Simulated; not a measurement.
# SiO2 (P3_221):H_O, thermodynamic levels from a 72-atom cell, part 2 of 2

Aim: at which Fermi levels does H_O in SiO2 (P3_221) change its charge? The model is a cell of 72 host atoms with 1 O taken out and 1 H put in.

Place-levels on PBEsol runs: charge-transition levels and formation energies with image-charge correction and potential alignment at the atomic sites.

So far. Step 3 (place-levels, PBEsol): The host's formation energy from the elements is -2.852 eV per atom; it sets how far the chemical potentials can move.

**3. place-levels, PBEsol (continued)**

Limit set by the element alone; other compounds of these elements are not counted. Chemical potentials from the elements' reference states: O 0.00 eV, Si -8.56 eV, H 0.00 eV. Formation energies (O-rich), with the Fermi level at the valence top and at the conduction bottom (gap 5.72 eV):

| charge | at valence top (eV) | at conduction bottom (eV) | correction included (eV) |
| --- | --- | --- | --- |
| +2 | 3.04 | 14.48 | 0.27 |
| +1 | 3.04 | 8.76 | 0.33 |
| 0 | 6.74 | 6.74 | 0.00 |
| −1 | 10.52 | 4.80 | 0.45 |

```json
{"Fermi level (eV)": "0.00", "lowest formation energy (eV)": "3.04"}
{"Fermi level (eV)": "0.52", "lowest formation energy (eV)": "3.56"}
{"Fermi level (eV)": "1.04", "lowest formation energy (eV)": "4.08"}
{"Fermi level (eV)": "1.56", "lowest formation energy (eV)": "4.60"}
{"Fermi level (eV)": "2.08", "lowest formation energy (eV)": "5.12"}
{"Fermi level (eV)": "2.60", "lowest formation energy (eV)": "5.63"}
{"Fermi level (eV)": "3.12", "lowest formation energy (eV)": "6.16"}
{"Fermi level (eV)": "3.64", "lowest formation energy (eV)": "6.68"}
{"Fermi level (eV)": "4.16", "lowest formation energy (eV)": "6.35"}
{"Fermi level (eV)": "4.68", "lowest formation energy (eV)": "5.84"}
{"Fermi level (eV)": "5.20", "lowest formation energy (eV)": "5.32"}
{"Fermi level (eV)": "5.72", "lowest formation energy (eV)": "4.80"}
```

Limit set by the element alone; other compounds of these elements are not counted. Chemical potentials from the elements' reference states: Si 0.00 eV, O -4.28 eV, H 0.00 eV. Formation energies (Si-rich), with the Fermi level at the valence top and at the conduction bottom (gap 5.72 eV):

| charge | at valence top (eV) | at conduction bottom (eV) | correction included (eV) |
| --- | --- | --- | --- |
| +2 | -1.24 | 10.20 | 0.27 |
| +1 | -1.24 | 4.48 | 0.33 |
| 0 | 2.46 | 2.46 | 0.00 |
| −1 | 6.24 | 0.52 | 0.45 |

```tsv
Fermi level (eV)	lowest formation energy (eV)
0.00	-1.24
0.52	-0.72
1.04	-0.20
1.56	0.32
2.08	0.84
2.60	1.36
3.12	1.88
3.64	2.40
4.16	2.08
4.68	1.56
5.20	1.04
5.72	0.52
```

**4. Levels against the band edges, r2SCAN**

r2SCAN on the same structure is run to see how far the result rests on the functional, though not on the errors that semilocal functionals share; the sampling changes too, to one point at (¼, ¼, ¼), so differences hold both changes.

File qm1.r2scan/input.yaml:

```yaml
crystal:
  checkpoint: "../qm1.relax.run"
  host: checkpoint
total_charge: -1
basis:
  ecutwfc: 500
  xc_grid: 2
hamiltonian:
  xc: r2scan
kpoints:
  mp_grid: { grid: [1, 1, 1], shift: [0.25, 0.25, 0.25] }
scf:
  occupations: { method: fermi_dirac, width: 0.01 }
  max_iter: 80
output:
  forces: true
  eigenvalues: true
  charged_corrections:
    epsilon: [2.49, 2.49, 2.52]
    static_epsilon: [4.62, 4.62, 4.85]
    defect_position: [0.293451, 0.427731, 0.440576]
checkpoint:
  write: "../qm1.r2scan.run"
  compress: false
  write_wavefunctions: false
  write_every: 100000
```

Elapsed: 36 s, on 8 threads of Arm Neoverse V2, shared host; peak memory 2.1 GiB.

File levels.r2scan.yaml:

```yaml
host:
  run: host.r2scan.run
  levels_from: { run: edges.r2scan.run }
states: [qm1.r2scan.run, q0_M1.r2scan.run, qp1.r2scan.run, qp2_M1.r2scan.run]
geometry_from:
  qm1.r2scan.run: qm1.relax.run
  q0_M1.r2scan.run: q0_M1.relax.run
  qp1.r2scan.run: qp1.relax.run
  qp2_M1.r2scan.run: qp2_M1.relax_smeared.run
  host.r2scan.run: host.relax.run
chemical_potentials:
  O:
    energy: -565.983079
    dataset: "<sha256 of the dataset>"
  H:
    energy: -15.945667
    dataset: "<sha256 of the dataset>"
```

Started as:

```console
$ dft place-levels levels.r2scan.yaml -- --threads 8 --pin off --max-ram 22609MiB
```

Numbers of over 12 decimals in the logs are rounded to 6 here.

The log of the run:

```text
Error: geometry_from (host.relax.run): name the neutral relaxation on whose last places the host stands, to 0.0002 Å
```

The job ended after 0.07 s (8 threads).

The program refused the input before any cycle.

The program's message: “Error: geometry_from (host.relax.run): name the neutral relaxation on whose last places the host stands, to 0.0002 Å”

**5. What a wrong or other choice does**

The levels are placed again with one choice changed, to see how much they rest on it.

levels.try0.yaml is levels.point.yaml with these lines changed:

```diff
-epsilon: [2.49, 2.49, 2.52]
-static_epsilon: [4.62, 4.62, 4.85]
+epsilon: 3.32
+static_epsilon: 6.24
```

Started as:

```console
$ dft place-levels levels.try0.yaml -- --threads 8 --pin off --max-ram 22609MiB
```

The log of the run:

```text
[...]
(+1/0) 3.778 eV above the valence edge, 1.944 eV under the conduction edge; not on the lower envelope
(0/-1) 3.702 eV above the valence edge, 2.019 eV under the conduction edge; not on the lower envelope
[...]
formation energy of charge +2: +2.963 eV with the Fermi level at the valence edge
formation energy of charge +1: +2.963 eV with the Fermi level at the valence edge
formation energy of charge 0: +6.740 eV with the Fermi level at the valence edge
formation energy of charge -1: +10.443 eV with the Fermi level at the valence edge
vertical -1 to 0: no energy, since no alignment is typed
vertical +1 to 0: no energy, since no alignment is typed
vertical +2 to 0: no energy, since no alignment is typed
[...]
[... the lines on each state left out ...]
```

Run time: 0.82 s. Hardware: 8 threads of Arm Neoverse V2, shared host.

The change: single dielectric constants in place of the tensors, a third over their means.

Levels in eV above the valence top; the changed ones are not the defect's:

|  | gap (eV) | (+2/+1) | (+1/0) | (0/−1) |
| --- | --- | --- | --- | --- |
| changed | 5.72 | 0.00 | 3.78 | 3.70 |
| as set up | 5.72 | 0.00 | 3.70 | 3.78 |

The largest shift is 0.07 eV, band-filling terms included.

**6. Results**

| Property | Result |
| --- | --- |
| gap of the host | 5.72 eV (PBEsol) |
| level (plus 2/plus 1) | 0.00 eV above the valence top (-0.79 eV above the valence top without the band-filling term) |
| level (plus 1/0) | 3.70 eV above the valence top |
| level (0/minus 1) | 3.78 eV above the valence top |
| lowest of the charges placed, just above the valence top (0.02 eV) | +1 |
| lowest of the charges placed, just below the conduction bottom (0.02 eV) | −1 |
| lowest formation energy at mid-gap of the charges run, O-rich | 5.90 eV |
| lowest formation energy at mid-gap of the charges run, Si-rich | 1.62 eV |

**Reading.** Of the charges placed (−1, 0, +1 and +2), the lowest changes at 3.70 eV (+1/0) and 3.78 eV (0/−1) above the valence top, in a gap of 5.72 eV. Charges below −1 were not placed, so these runs say nothing of levels that involve them. States placed: +2 at 1 μB; +1 at 0 μB; 0 at 1 μB; −1 at 0 μB. Other spin states or structures, where not listed, weren't placed. The program finds carriers beyond a band edge of the host and adds a band-filling term at charge +2 (-0.79 eV); steps to such a charge show no bound level, and a defect level inside a band would be read the same way. At charge −1 the atom put in ends up to 1.6 Å from its starting place, so the name tells the start alone and the levels can join different sites. H is taken at its element; compounds, which aren't counted here, bound the chemical potentials and would shift these formation energies. The program doubts the alignment of potentials for at least one state, a sign that the cell is small. Limits: PBEsol makes the gap too small and tends to spread out bound carriers; where a gas molecule sets a chemical potential or the host's formation energy, its binding is uncorrected.

[Logs are printed without paths, hosts, clocks, repeated set-up lines and the standing remarks that a program may print on its own settings, such as how far it seeks lower states.]

[Hosts, paths, dates, database ids (printed as entryN), source tags and the programs' standing remarks are cut or masked in the printed files.]

[Where a table of states has a column of steps, it counts the stored structures, which are thinned; the runs took as many ionic steps or more.]

[A defect's name tells the site on which it was built; relaxed atoms can leave that site.]

[For some hosts the program warned that the k-mesh of the response run may be too coarse for force constants and the static dielectric constant; such warnings are not shown here.]
